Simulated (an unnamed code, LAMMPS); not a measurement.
# Glassy 70SiO2-16B2O3-7Na2O-7K2O (mol %) (146 atoms): atom by atom

146 atoms (31 Si, 14 B, 6 Na, 6 K, 89 O) placed at random at 2.25 g/cm³, melted at 3000 K for 20 ps at fixed volume with the Buckingham and Coulomb pair potential of Guillot and Sator (Geochim. Cosmochim. Acta 71, 1249 (2007)) with the boron terms of Wang et al. (J. Non-Cryst. Solids 498, 294 (2018)). Quenched from 3000 K to 300 K at 20 K/ps and fixed volume, held 10 ps at zero pressure.

This is the geometry as built. Method: Kohn-Sham DFT, PBE, PAW (set soft_2), plane waves (unnamed code); cutoff 420 eV, Γ point, fixed occupations; density 2.33 g/cm³.

Extended XYZ; positions in Å, forces in eV/Å, q the Löwdin charge in e:

```xyz
146
Lattice="12.609 0.000 0.000 0.000 12.609 0.000 0.000 0.000 12.609" Properties=species:S:1:pos:R:3:charge:R:1:forces:R:3 pbc="T T T"
Si 7.497 1.312 10.874 1.73 -1.410 0.883 -0.629
Si 3.853 0.451 12.140 1.78 0.106 -0.357 0.470
Si 7.507 8.485 9.903 1.68 0.885 -0.455 0.199
Si 3.076 1.489 6.185 1.74 0.964 0.626 -2.939
Si 7.696 5.353 10.177 1.72 -1.585 -0.590 1.221
Si 10.843 6.548 2.572 1.74 1.826 1.399 -2.357
Si 8.091 12.298 6.337 1.73 -2.030 0.233 -1.116
Si 1.002 3.744 9.708 1.79 -1.893 0.847 0.559
Si 0.301 0.839 7.416 1.77 -0.469 1.219 -2.250
Si 10.986 6.905 11.904 1.67 -2.319 -1.547 0.380
Si 0.589 8.669 8.010 1.77 -1.863 -0.988 0.052
Si 7.052 4.406 0.455 1.61 -2.925 -3.166 -0.060
Si 6.521 0.509 1.113 1.76 -1.108 1.578 -3.142
Si 0.540 9.178 10.980 1.77 -0.928 -1.740 1.169
Si 11.830 11.987 10.010 1.78 -1.805 1.360 0.448
Si 11.481 3.649 6.498 1.78 2.828 -0.585 0.116
Si 2.276 7.837 0.593 1.67 1.269 -0.194 -0.035
Si 2.461 11.792 1.730 1.74 -1.522 2.800 0.919
Si 10.438 3.574 3.552 1.79 1.126 -0.852 -1.419
Si 1.085 5.604 7.112 1.77 0.453 -2.494 0.459
Si 11.548 0.762 0.240 1.74 1.526 -0.131 2.158
Si 6.091 10.433 7.790 1.78 2.015 1.577 2.118
Si 5.296 11.494 3.003 1.75 -2.410 3.321 1.360
Si 10.049 8.156 8.310 1.65 -2.766 -2.167 -2.876
Si 10.432 9.406 3.228 1.65 3.932 0.219 4.038
Si 1.504 9.870 5.268 1.78 -0.344 1.723 -1.847
Si 3.405 2.159 9.740 1.78 3.131 -1.067 1.947
Si 0.402 3.119 1.627 1.77 -0.363 -1.867 -0.232
Si 12.396 12.491 4.663 1.72 -2.495 -0.130 -1.606
Si 9.497 2.806 0.004 1.76 -0.628 0.254 -1.508
Si 6.128 3.408 6.196 1.63 2.068 -0.777 2.779
B 1.439 5.055 12.249 0.65 -0.702 0.138 0.251
B 5.593 0.990 5.116 0.59 0.746 -1.264 1.884
B 9.958 5.159 8.492 0.64 0.419 3.482 1.288
B 1.762 1.608 3.505 0.59 -0.405 -0.998 0.567
B 8.573 1.542 2.677 0.62 1.725 -3.550 2.646
B 9.227 12.555 8.896 0.64 -0.277 -0.035 0.200
B 4.526 10.237 5.373 0.67 -1.724 0.524 -1.043
B 0.808 7.825 3.201 0.65 0.188 1.279 0.052
B 12.361 10.854 1.745 0.65 -0.233 0.900 0.120
B 9.542 11.787 3.803 0.60 1.710 1.554 0.577
B 3.529 4.250 6.493 0.63 0.208 -2.001 0.571
B 11.434 4.197 11.122 0.64 0.750 0.474 0.655
B 5.870 3.078 9.213 0.58 0.407 0.344 -1.259
B 4.738 12.426 9.631 0.66 -0.147 0.056 -2.246
Na 10.648 10.695 6.679 0.81 -0.048 -0.464 -0.809
Na 11.285 7.049 5.616 0.80 -0.464 0.901 0.042
Na 7.292 4.222 3.676 0.77 0.301 -0.467 -0.229
Na 5.103 9.863 0.036 0.81 -0.252 -0.035 -0.649
Na 4.556 2.569 2.756 0.81 -0.157 -0.719 -0.108
Na 8.596 2.849 8.200 0.84 -0.775 -0.136 -0.377
K 7.259 7.974 1.615 0.84 0.189 -0.607 -1.616
K 3.643 5.869 2.882 0.88 -0.009 -0.003 -0.457
K 4.458 6.073 10.956 0.88 0.260 -0.471 0.428
K 7.330 7.748 4.528 0.86 1.139 0.443 1.258
K 5.341 6.866 7.367 0.89 0.417 -0.087 0.514
K 9.186 10.617 0.051 0.87 0.073 0.050 -0.260
O 6.087 3.187 12.570 -0.91 0.445 0.353 0.874
O 6.346 5.116 1.739 -1.00 0.389 1.380 1.302
O 3.345 1.713 11.370 -0.79 -1.257 2.237 -0.993
O 7.333 5.305 11.776 -0.80 0.559 2.284 -1.724
O 3.127 10.162 5.255 -0.58 1.613 -0.346 0.191
O 1.869 6.379 12.521 -0.62 0.097 -1.927 -0.778
O 9.105 8.849 9.461 -0.78 -0.269 0.013 0.403
O 11.626 3.268 2.476 -0.79 -0.507 0.322 0.288
O 9.366 8.121 6.817 -0.95 0.278 0.526 0.995
O 11.772 12.003 1.191 -0.59 -0.513 0.137 -1.622
O 0.776 4.350 0.649 -0.58 0.949 1.270 -0.576
O 11.048 11.919 3.832 -0.65 1.660 0.814 1.282
O 5.379 11.498 8.777 -0.59 -0.720 0.626 1.141
O 2.541 5.210 6.418 -0.61 0.371 1.769 0.002
O 12.579 4.881 6.150 -0.81 -0.677 0.876 -0.304
O 6.416 11.656 1.814 -0.79 0.552 -2.233 0.535
O 9.116 4.829 9.564 -0.60 1.249 -1.208 -1.462
O 11.465 0.405 11.257 -0.78 0.685 -0.542 -0.183
O 11.910 8.170 11.480 -0.79 1.627 1.566 -0.806
O 6.922 0.541 5.683 -0.66 -0.703 0.618 0.040
O 4.693 12.301 10.986 -0.61 0.939 -2.386 -0.299
O 11.544 8.795 8.184 -0.81 2.041 1.011 0.252
O 7.263 6.825 9.597 -0.83 -0.386 0.798 -0.353
O 1.909 2.472 9.369 -0.77 -1.891 -0.038 -0.974
O 4.506 0.718 6.094 -0.64 -0.720 -0.371 0.438
O 6.629 4.259 9.586 -0.67 0.331 1.010 -0.301
O 7.386 1.508 2.006 -0.57 -0.596 1.456 0.231
O 9.120 0.308 3.026 -0.42 -1.623 1.669 -1.294
O 7.205 0.430 12.231 -0.79 0.152 -1.125 0.172
O 4.876 4.500 6.278 -0.65 -1.773 2.479 -0.936
O 1.691 4.428 11.003 -0.61 0.851 1.585 1.907
O 3.872 11.195 2.212 -0.80 1.522 -1.416 0.130
O 1.822 0.734 6.851 -0.77 -0.425 -0.682 1.448
O 4.011 0.831 9.006 -0.58 -0.550 -1.084 -0.085
O 9.438 7.000 11.609 -0.89 0.340 0.572 -0.227
O 0.450 1.205 4.034 -0.65 -0.594 -0.068 0.174
O 5.728 2.423 4.962 -0.69 -0.551 0.774 -1.568
O 8.629 2.373 11.294 -0.80 0.681 0.733 -0.456
O 1.688 8.964 12.189 -0.78 -1.359 1.532 -2.034
O 2.255 0.496 2.670 -0.66 0.826 -0.277 -1.073
O 10.843 3.255 5.081 -0.76 -0.246 0.246 0.403
O 5.120 10.048 6.589 -0.60 -1.326 -1.505 -1.461
O 10.365 11.805 9.245 -0.61 -0.112 -0.220 -0.526
O 1.219 8.755 9.523 -0.78 0.341 0.372 -0.205
O 10.441 4.245 7.557 -0.60 -1.454 0.128 1.174
O 2.646 12.078 0.090 -0.78 0.406 0.236 0.411
O 9.910 7.867 2.909 -0.84 -1.963 -1.307 -0.449
O 0.188 1.778 0.681 -0.78 -1.121 -0.633 -0.802
O 11.700 5.559 11.143 -0.59 -0.101 -0.391 0.100
O 10.232 5.182 3.238 -0.79 -0.542 1.241 0.643
O 11.158 9.293 4.671 -0.95 -0.539 -0.483 -0.550
O 6.239 1.868 9.937 -0.61 2.081 -1.138 1.397
O 1.140 10.864 1.928 -0.58 -0.961 -1.158 -0.357
O 0.950 7.149 7.473 -0.79 0.091 0.630 -0.701
O 1.025 9.646 6.795 -0.78 0.069 -0.249 1.754
O 5.294 0.263 3.902 -0.65 0.066 -0.089 -2.325
O 7.426 11.019 7.104 -0.81 0.308 -0.482 0.173
O 1.578 7.908 2.055 -0.59 -0.649 -0.358 1.397
O 8.577 3.856 0.778 -0.80 1.185 -0.267 1.559
O 12.330 6.987 3.281 -0.60 -0.583 -1.028 0.383
O 8.947 0.352 7.581 -0.63 1.214 0.277 0.880
O 10.354 6.512 8.493 -0.59 0.432 -2.021 -0.138
O 5.288 10.402 4.167 -0.63 0.634 -2.718 2.071
O 4.449 3.355 9.439 -0.66 -1.005 0.658 0.249
O 8.369 0.319 9.872 -0.58 0.045 -0.475 0.218
O 6.623 9.182 8.684 -0.82 -1.335 -0.612 -1.266
O 0.906 4.820 8.508 -0.80 0.653 0.007 0.440
O 0.089 0.110 8.859 -0.77 0.846 0.298 -0.250
O 6.874 9.016 11.256 -0.96 0.334 0.100 0.969
O 3.867 8.010 0.760 -0.97 -0.224 -0.460 -0.145
O 3.175 2.985 6.859 -0.59 -0.245 0.386 0.303
O 0.785 11.248 4.753 -0.79 2.023 -2.172 0.285
O 12.376 2.436 7.192 -0.78 -0.514 0.020 0.628
O 9.262 10.465 3.212 -0.69 -2.602 0.363 -1.345
O 11.058 6.639 0.952 -0.79 0.683 -0.673 1.351
O 11.985 0.140 6.246 -0.81 -0.420 -0.526 1.181
O 1.609 2.837 2.639 -0.69 1.166 0.339 0.590
O 7.570 4.070 5.964 -0.95 -0.553 0.987 -0.858
O 2.669 1.895 4.622 -0.68 0.252 0.326 -0.443
O 12.044 3.386 10.155 -0.60 0.558 0.274 -0.224
O 6.138 2.819 7.727 -0.69 0.050 -0.426 0.347
O 9.024 11.835 5.151 -0.65 0.823 -0.759 0.626
O 10.063 1.403 0.622 -0.77 0.283 -0.458 0.494
O 9.094 2.694 3.297 -0.61 -0.430 0.539 -0.728
O 4.899 0.734 0.742 -0.79 0.642 0.508 1.295
O 1.243 8.554 4.347 -0.60 0.023 -1.241 -0.799
O 12.421 10.631 10.648 -0.77 0.723 -0.415 0.339
O 10.860 3.540 12.184 -0.59 0.090 0.857 -0.889
O 11.533 9.764 2.043 -0.61 1.253 0.523 -1.327
```

The quench rate of 20 K/ps is many orders above laboratory rates, so the cell is likely richer in defects and strain than a real sample. The force components of 1.2 eV/Å r.m.s. hold both thermal displacement and the mismatch between the potential that made the cell and DFT. The network of bonds at the start is that of the classical potential that made the cell, and needn't be the one that DFT or experiment would give. Only the Γ point is sampled, in a cell whose shortest periodic width is 13 Å. The Löwdin charges lack the electrons that the projection spills, 0.061 e an atom on average.

The r.m.s. force component is 1.18 eV/Å; the longest force, 5.64 eV/Å, acts on Si25.

Measured cost: 37 s on 8 threads of Arm Neoverse V1, shared host (unnamed code, SCF and DOS, PBE, K6Na6Si31B14O89, 146 atoms, k-mesh 1×1×1, cutoff 420 eV).

[Logs are printed without paths, hosts, clocks, repeated set-up lines and the standing remarks that a program may print on its own settings, such as how far it seeks lower states.]

[Hosts, paths, dates, database ids (printed as entryN), source tags and the programs' standing remarks are cut or masked in the printed files.]
